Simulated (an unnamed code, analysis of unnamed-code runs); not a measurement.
# Charge state +1 of V_Cl in SrCl2 (Fm-3m), part 2 of 2

Wanted: the geometry of V_Cl at charge +1 in SrCl2 (Fm-3m), and the states that it brings. We take a cell of 48 host atoms with 1 Cl taken out.

unnamed code; plane-wave PAW DFT, LDA; relaxation and single points of a defect supercell at fixed charge in a uniform background.

So far: Set-up; Relaxation, LDA.

## 3. Levels and charges at this geometry

Level of this step: plane-wave PAW DFT, LDA; single point of a charged defect supercell on the structure relaxed with LDA (unnamed code).

This run also reports how far each state near the gap is spread.

Input file qp1.point/input.yaml:

```yaml
crystal:
  checkpoint: "../qp1.relax_smeared.run"
  host: checkpoint
total_charge: 1
basis:
  ecutwfc: 420
  xc_grid: 2
hamiltonian:
  xc: lda
kpoints:
  mp_grid: { grid: [1, 1, 1] }
scf:
  occupations: { method: fermi_dirac, width: 0.01 }
  max_iter: 100
output:
  forces: true
  eigenvalues: true
  charged_corrections:
    epsilon: 3.02
    static_epsilon: 7.8
    defect_position: [0.5, 0.5, 0.25]
  eigenstates: { localisation: true }
  populations: true
  band_densities: [{ bands: [v1, v1] }, { bands: [c1, c1] }]
  write_density: true
  write_potential: true
  volumetric_format: npy
checkpoint:
  write: "../qp1.point.run"
  compress: false
  write_wavefunctions: false
  write_every: 100000
```

The run is started by

```bash
> dft run input.yaml --threads 4 --pin off --max-ram 7536MiB --backend cpu --events-out ev --progress --plain --runs-dir out
```

Numbers of over 12 decimals in the logs are rounded to 6 here.

Log:

```text
[...]
crystal.checkpoint: the structure is that of <dir>, a `relax` run, at its step 5: its result, under lda at a charge of 1 e; 47 atoms read, 0 with a starting moment; no density is read with it (checkpoint.read); crystal.structure_sha256 for this input is
[...]
Crystal: 47 atoms, lattice volume = 1258.792 Å³
Basis set: ecut = 420 eV, 24643 PW (Γ), exchange–correlation on 160×160×160 points (8 copies of the dense FFT grid, shifted against one another)
Bands: 235, of which v1, the nominal top of the filled ones, is band 188 counted from 1 (187 counted from 0)
Symmetry: 1 space group operations
[...]
k-points: 1
[...]
SCF iter   1: F=—  HF=-87600.854156 eV  |F-HF|=—  |Δ(HF+E_count)|=         —  Δρ=5.96e-3  dr2=3.94e-1  ethr=1.77e-3  ⟨swp⟩=15.0  Hψ=1612  notcnv=0
[...]
SCF iter   8: F=-87600.715091 eV  HF=-87600.715091 eV  |F-HF|=4.06e-9  |Δ(HF+E_count)|=   8.79e-8  Δρ=8.03e-7  dr2=1.13e-8  ethr=2.66e-11  ⟨swp⟩=19.0  Hψ=2078  notcnv=0
SCF 1 converged in 8 iterations: F = -87600.715091 eV  dr2 = 1.13e-8
[...]
SCF converged after 8 iterations
Free energy (F): -87600.715091 eV
[...]
Internal energy: -87600.715091 eV  (E = F + TS)
E sigma→0 (E₀):  -87600.715091 eV
Fermi energy:    5.847869 eV
[...]
--- Forces (eV/Å), atoms counted from 1 ---
  atom   1  Sr     0.00048838     0.00090186    -0.00039632
  atom   2  Sr     0.00056497    -0.00036273     0.00092927
  [... 4 atoms left out ...]
  atom   7  Sr     0.00400499    -0.00415355    -0.00397882
  [... 2 atoms left out ...]
  atom  10  Sr    -0.00375506     0.00415410    -0.00403253
  atom  11  Sr    -0.00411554    -0.00434208     0.00426117
  [... 4 atoms left out ...]
  atom  16  Sr     0.00398126     0.00402842     0.00391990
  [... 20 atoms left out ...]
  atom  37  Cl     0.00012049    -0.00007937     0.00139065
  atom  38  Cl    -0.00012868     0.00157214    -0.00023977
  [... 2 atoms left out ...]
  atom  41  Cl     0.00210869    -0.00032038    -0.00018475
  [... 1 atom left out ...]
  atom  43  Cl    -0.00183716    -0.00004478     0.00003259
  [... 2 atoms left out ...]
  atom  46  Cl     0.00019913    -0.00116649     0.00007545
  atom  47  Cl    -0.00009810    -0.00014860    -0.00227181
  max |Σ_I F_I| component: 4.40e-6 eV/Å
--- Charged-cell corrections in eV (Makov–Payne, q = +1.000 e, ε = 3.020 of the electrons, 7.800 with the ions) ---
[...]
E_corr1          = +0.637769  (monopole, q²α_M/2εL)
  F Makov-Payne    = n/a  (the rows are of the electrons' constant alone; dft place-levels tells what screens the charge)
[...]
--- Band table (eV) ---
[...]
--- Löwdin populations: 47 sites ---
  site symbol       q [e]
     0     Sr      8.3712
     1     Sr      8.3712
  [... 4 atoms left out ...]
     6     Sr      8.3594
  [... 2 atoms left out ...]
     9     Sr      8.3594
    10     Sr      8.3594
  [... 4 atoms left out ...]
    15     Sr      8.3594
  [... 20 atoms left out ...]
    36     Cl      7.7005
    37     Cl      7.7005
  [... 2 atoms left out ...]
    40     Cl      7.7005
  [... 1 atom left out ...]
    42     Cl      7.7005
  [... 2 atoms left out ...]
    45     Cl      7.7005
    46     Cl      7.7005
  spilling = 0.009275 (of n_electrons = 376.000000)
--- Band densities, each state counted as filled ---
  window                                       electrons  max residual (eV)  cut levels
  bands: [v1, v1]                               2.000000             2.5e-9           1
  bands: [c1, c1]                               2.000000             8.2e-5           0
```

Run time: 17 s. Hardware: 4 threads of Intel Xeon Platinum 8488C (Sapphire Rapids), shared host; peak memory 1.2 GiB; 37 s of CPU time.

States next to the filling edge at the first k-point, on the run's own zero (eigenstates.tsv). The participation number counts the atoms that a state is spread over, of 47; bands count from 0.

| spin | band | energy (eV) | occupation | participation | largest share on | share |
| --- | --- | --- | --- | --- | --- | --- |
| both | 182 | 3.234 | 2.00 | 15.3 | Cl26 | 0.10 |
| both | 183 | 3.234 | 2.00 | 15.5 | Cl31 | 0.10 |
| both | 184 | 3.234 | 2.00 | 17.7 | Cl30 | 0.09 |
| both | 185 | 3.428 | 2.00 | 27.7 | Cl33 | 0.05 |
| both | 186 | 3.428 | 2.00 | 27.8 | Cl39 | 0.05 |
| both | 187 | 3.428 | 2.00 | 28.2 | Cl33 | 0.05 |
| both | 188 | 8.257 | 0.00 | 27.8 | Cl37 | 0.06 |
| both | 189 | 8.623 | 0.00 | 41.9 | Sr8 | 0.04 |
| both | 190 | 8.623 | 0.00 | 42.7 | Sr3 | 0.04 |
| both | 191 | 8.623 | 0.00 | 42.6 | Sr9 | 0.04 |
| both | 192 | 9.091 | 0.00 | 37.8 | Sr11 | 0.05 |

Under LDA at the zone centre alone, the highest filled state is spread over 28 of 47 atoms, and the lowest empty one, 4.83 eV above it, is spread over 28 of 47 atoms.

Löwdin populations of the atoms near the centre, and their excess over far atoms of the same element, which can also hold differences between inequivalent host sites (the log counts sites from 0):

```
atom  distance from the centre (Å)  electrons  excess
Cl46                          3.13      7.701   0.004
Cl47                          3.13      7.701   0.004
Cl41                          3.13      7.701   0.004
Cl37                          3.14      7.701   0.004
Cl43                          3.14      7.701   0.004
Cl38                          3.14      7.701   0.004
Sr16                          3.20      8.359  -0.012
Sr10                          3.20      8.359  -0.012
```

Smooth density of the highest filled band in the ac plane at fractional y = 0.500, through the centre, with atoms of Sr and Cl within 0.45 Å of it.

Values in units of 1e-2 Å⁻³, 13 rows by 16 columns, each cell a mean:
```
0.0 0.0 0.0 0.1 0.5 0.2 0.0 0.0 0.1 0.0 0.3 0.9 1.2 0.3 0.0 0.0
0.1 0.0 0.0 0.0 0.0 0.0 0.0 0.1 0.1 0.0 0.1 0.2 0.2 0.0 0.0 0.0
0.5 0.2 0.0 0.0 0.0 0.0 0.0 0.3 0.5 0.2 0.0 0.0 0.0 0.0 0.1 1.0
1.2 0.4 0.0 0.0 0.0 0.0 0.2 0.7 0.6 0.3 0.0 0.0 0.0 0.0 0.2 0.6
0.2 0.0 0.0 0.0 0.0 0.0 0.1 0.2 0.1 0.0 0.0 0.0 0.0 0.0 0.0 0.2
0.0 0.0 0.1 0.7 0.7 0.2 0.0 0.0 0.0 0.0 0.1 0.3 0.1 0.0 0.0 0.0
0.0 0.1 0.4 1.2 1.2 0.4 0.0 0.0 0.0 0.0 0.4 0.8 0.6 0.1 0.0 0.0
0.0 0.0 0.2 0.5 0.5 0.1 0.0 0.0 0.0 0.0 0.1 0.4 0.5 0.1 0.0 0.0
0.4 0.1 0.0 0.0 0.0 0.0 0.0 0.0 0.0 0.0 0.0 0.0 0.0 0.0 0.0 0.2
0.6 0.2 0.1 0.0 0.0 0.0 0.0 0.0 0.0 0.0 0.0 0.0 0.0 0.0 0.2 0.6
0.3 0.0 0.0 0.0 0.0 0.0 0.0 0.0 0.0 0.0 0.0 0.0 0.0 0.0 0.2 0.6
0.0 0.0 0.0 0.1 0.3 0.1 0.0 0.0 0.0 0.0 0.0 0.1 0.2 0.1 0.0 0.0
0.0 0.0 0.0 0.5 0.6 0.4 0.1 0.0 0.0 0.0 0.2 1.1 1.0 0.4 0.0 0.0
```
Columns run along a (11.8 Å), rows up along c (11.8 Å). Atoms in or near the plane, at fractional coordinates: Sr at (0.99, 0.50), Sr at (0.23, 0.25), Sr at (0.50, 0.98), Sr at (0.75, 0.74), Cl at (0.00, 0.75), Cl at (0.24, 0.50), Cl at (0.75, 0.99), Cl at (0.98, 0.25), Cl at (0.27, 0.02), Cl at (0.50, 0.73), Cl at (0.73, 0.48).

Smooth density of the lowest empty band in the ac plane at fractional y = 0.500, through the centre, with atoms of Sr and Cl within 0.45 Å of it.

Values in units of 1e-2 Å⁻³, 13 rows by 16 columns, each cell a mean:
```
0.2 0.3 0.4 0.2 0.2 0.1 0.0 0.4 0.4 0.1 0.0 0.2 0.1 0.0 0.1 0.1
0.1 0.3 0.5 0.4 0.2 0.1 0.1 0.4 0.4 0.1 0.1 0.1 0.1 0.1 0.1 0.1
0.2 0.1 0.2 0.3 0.2 0.2 0.1 0.1 0.3 0.1 0.1 0.1 0.1 0.0 0.0 0.2
0.3 0.0 0.1 0.2 0.1 0.1 0.0 0.3 0.2 0.0 0.0 0.2 0.2 0.1 0.1 0.2
0.0 0.0 0.1 0.1 0.1 0.1 0.0 0.1 0.1 0.2 0.1 0.1 0.3 0.5 0.3 0.1
0.1 0.1 0.1 0.1 0.1 0.0 0.1 0.2 0.3 0.3 0.1 0.1 0.2 0.5 0.4 0.1
0.1 0.1 0.0 0.2 0.2 0.0 0.2 0.4 0.4 0.3 0.2 0.7 0.2 0.2 0.2 0.3
0.1 0.1 0.0 0.1 0.0 0.1 0.4 0.8 1.0 0.8 0.2 0.7 0.2 0.1 0.1 0.1
0.1 0.0 0.2 0.1 0.1 0.5 1.2 1.7 1.9 1.7 0.9 0.4 0.3 0.2 0.1 0.0
0.4 0.1 0.6 0.3 0.4 1.5 2.2 2.3 2.4 1.9 1.1 0.6 0.4 0.2 0.1 0.1
0.1 0.2 0.2 0.3 0.3 1.2 1.8 2.2 2.2 1.5 0.8 0.4 0.3 0.2 0.0 0.2
0.1 0.2 0.1 0.0 0.4 0.3 0.9 1.8 1.7 0.8 0.3 0.1 0.1 0.1 0.1 0.1
0.2 0.2 0.1 0.2 1.0 0.7 0.2 0.5 0.4 0.1 0.0 0.1 0.2 0.0 0.1 0.1
```
Columns run along a (11.8 Å), rows up along c (11.8 Å). Atoms in or near the plane, at fractional coordinates: Sr at (0.99, 0.50), Sr at (0.23, 0.25), Sr at (0.50, 0.98), Sr at (0.75, 0.74), Cl at (0.00, 0.75), Cl at (0.24, 0.50), Cl at (0.75, 0.99), Cl at (0.98, 0.25), Cl at (0.27, 0.02), Cl at (0.50, 0.73), Cl at (0.73, 0.48).

Valence density in the ac plane at fractional y = 0.500, through the centre, with atoms of Sr and Cl within 0.45 Å of it. It is the smooth field of the valence electrons, not physical close to the nuclei.

Values in e/Å³, 13 rows by 16 columns, each cell a mean:
```
0.0 0.0 0.2 0.9 1.0 0.3 0.4 2.2 2.0 0.5 0.5 1.3 1.1 0.3 0.0 0.0
0.2 0.1 0.1 0.1 0.1 0.0 0.1 0.5 0.4 0.1 0.1 0.3 0.3 0.1 0.0 0.1
1.3 0.6 0.1 0.0 0.0 0.0 0.1 0.7 1.1 0.5 0.2 1.0 1.8 0.6 0.2 0.9
1.2 0.4 0.0 0.0 0.0 0.0 0.4 1.4 1.3 0.5 0.4 2.2 2.1 0.5 0.4 1.4
0.3 0.1 0.0 0.0 0.1 0.1 0.2 0.6 0.4 0.1 0.1 0.5 0.3 0.1 0.2 0.4
1.4 0.4 0.1 0.6 1.0 0.4 0.1 0.0 0.0 0.0 0.1 0.5 0.6 0.2 0.1 0.8
2.2 0.5 0.5 1.4 1.3 0.4 0.0 0.0 0.0 0.0 0.6 1.2 1.4 0.3 0.5 2.3
0.5 0.1 0.3 0.8 0.5 0.1 0.0 0.0 0.0 0.1 0.5 1.1 0.6 0.1 0.2 0.9
0.7 0.2 0.1 0.6 0.7 0.1 0.0 0.0 0.0 0.0 0.1 0.1 0.0 0.0 0.1 0.5
1.4 0.4 0.8 2.2 2.1 0.3 0.0 0.0 0.0 0.0 0.0 0.0 0.0 0.0 0.5 1.2
0.6 0.1 0.6 1.5 0.7 0.1 0.0 0.0 0.0 0.0 0.0 0.0 0.0 0.1 0.5 1.1
0.0 0.0 0.1 0.2 0.7 0.5 0.1 0.0 0.1 0.1 0.0 0.1 0.3 0.2 0.1 0.1
0.0 0.0 0.1 1.1 1.1 1.1 0.2 1.1 1.9 0.6 0.2 1.1 1.3 0.6 0.1 0.0
```
Columns run along a (11.8 Å), rows up along c (11.8 Å). Atoms in or near the plane, at fractional coordinates: Sr at (0.99, 0.50), Sr at (0.23, 0.25), Sr at (0.50, 0.98), Sr at (0.75, 0.74), Cl at (0.00, 0.75), Cl at (0.24, 0.50), Cl at (0.75, 0.99), Cl at (0.98, 0.25), Cl at (0.27, 0.02), Cl at (0.50, 0.73), Cl at (0.73, 0.48).

From the caveats of place-levels on the LDA run of this state at the zone centre alone, each cut to its opening words:

- charge +1: it parts from the run at its places by a charge that spreads by about 2.3 Å along one vector (1.7 Å or more is wide), by its potential at epsilon 3.02, taken [...]
- charge +1: its only k-point is the zone centre, where a defect's energies can be off by tenths of an eV or more
- charge +1: its alignment with the host at atomic sites is doubtful: the mean over the far sites moves by -0.2805 eV from their farther parts to their nearer, more than [...]

## 4. Results

| Item | Value |
| --- | --- |
| charge | +1 |
| total moment | none, the run has no spin polarisation |
| energy gained in the first finished relaxation of this state as set up | 1.17 eV, from the randomly displaced start |
| largest displacement from the ideal sites | 0.27 Å |
| atoms nearest to the centre | Cl 3.13, Cl 3.13, Cl 3.13, Cl 3.14, Cl 3.14, Cl 3.14, Sr 3.20 Å |
| highest filled state at the first k-point | spread over 28 of 47 atoms |
| lowest empty state at the first k-point | 4.83 eV above it, spread over 28 of 47 atoms |

At charge +1 the cell relaxes by 1.17 eV from its start (a figure that depends in part on that start) in its first finished relaxation; after the last one (LDA) atoms stand up to 0.27 Å from the ideal sites; at the first k-point the highest filled state is spread over 28 of 47 atoms and the lowest empty one lies 4.83 eV above it. place-levels (LDA) holds charge +1 at 0 μB, and puts (+1/0) at 4.31 eV above the valence top, with a gap of 5.10 eV. The energy fell by 1.166 eV from the randomly displaced start; against the sites as typed, Cl46 ends farthest off, by 0.27 Å, once the mean shift is taken out. Against a neutral run at the same places, place-levels reads the difference in charge as wide (2.31 Å where it is widest against the cell, wide from 1.67 Å); the carrier so read can be that of either run. What this leaves open: sampling at the zone centre alone can move energies of charged and open-shell states by tenths of an eV or more in cells of this size; LDA makes the gap too small and tends to spread out bound carriers.

[Logs are printed without paths, hosts, clocks, repeated set-up lines and the standing remarks that a program may print on its own settings, such as how far it seeks lower states.]

[Hosts, paths, dates, database ids (printed as entryN), source tags and the programs' standing remarks are cut or masked in the printed files.]

[A defect's name tells the site on which it was built; relaxed atoms can leave that site.]

[For some hosts the program warned that the k-mesh of the response run may be too coarse for force constants and the static dielectric constant; such warnings are not shown here.]
